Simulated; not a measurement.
ZrGeS (P4/nmm): the Drude term of Re ε in the infrared

Re ε of ZrGeS (P4/nmm) along x at low photon energies is read from one computed spectrum; the carriers' damping was typed as γ = 0.05 eV. x, y and z are the Cartesian axes of the input cell.

Symmetry: P4/nmm, No. 129, tetragonal system. The conventional cell has a = 3.626 Å, b = 3.626 Å, c = 8.019 Å, α = 90.00°, β = 90.00°, γ = 90.00°. Zr on site c has 5 S at 2.69 to 2.77 Å and 4 Ge at 2.86 Å as nearest neighbours. Ge on site a is surrounded by 4 Ge at 2.56 Å and 4 Zr at 2.86 Å. S on site c has 5 Zr at 2.69 to 2.77 Å as nearest neighbours.

Method: PBEsol, independent particles, k-mesh 10×10×4 with interpolation inside its cells, Gaussian parameter 0.1 eV.

Launch of the response step: `dft run input.yaml --threads 4 --pin off --max-ram 8192MiB --backend cpu --events-out ev --progress --plain --runs-dir out`. The run took 2.8 min, on 4 threads of Arm Neoverse V1, with other jobs on the host.

```tsv
photon energy E (eV)	wavelength (µm)	Re ε
0.25	4.96	-335.6
0.30	4.13	-269.6
0.35	3.54	-207.5
0.40	3.10	-155.3
0.50	2.48	?
0.60	2.07	-51.0
0.70	1.77	-28.9
```

A Drude term over a constant background gives Re ε = ε_b − ωp²/(E² + γ²), linear in 1/(E² + γ²).

Working, on the rows shown:

| x = 1/(E² + γ²) (eV⁻²) | y = Re ε |
| --- | --- |
| 15.3846 | -335.6 |
| 10.8108 | -269.6 |
| 8 | -207.5 |
| 6.15385 | -155.3 |
| 2.75862 | -51 |
| 2.03046 | -28.9 |

Means: x̄ = 7.5231, ȳ = -174.65. Σ(x − x̄)(y − ȳ) = -3009, Σ(x − x̄)² = 127.6. Slope = -3009 / 127.6 = -23.59; intercept = ȳ − slope · x̄ = 2.796. The line misses the rows shown by at most 24.

Question: Fill in the last column of the withheld row.

Answer: At x = 3.9604 the line gives y = -90.618. The run gave -87.8, so the interpolation is off by 2.8, 0.9 % of the range in the table.

Refitted with all rows, the slope is -23.65 and the intercept 3.6344. These give ωp = √(−slope) = 4.86 eV, against 4.14 eV from the program's Fermi-surface sum, and an intercept of 3.6. Taking the program's Drude term off the rows leaves -72 at the lowest energy and 6 at the highest, so the background isn't constant: interband transitions lie in or near the window, and neither fitted number can be trusted. The values come from a sum over the points of one k-mesh and carry its error, which is largest for Fermi-surface quantities. Spin-orbit coupling is left out.

[Logs are printed without paths, hosts, clocks, repeated set-up lines and the standing remarks that a program may print on its own settings, such as how far it seeks lower states.]
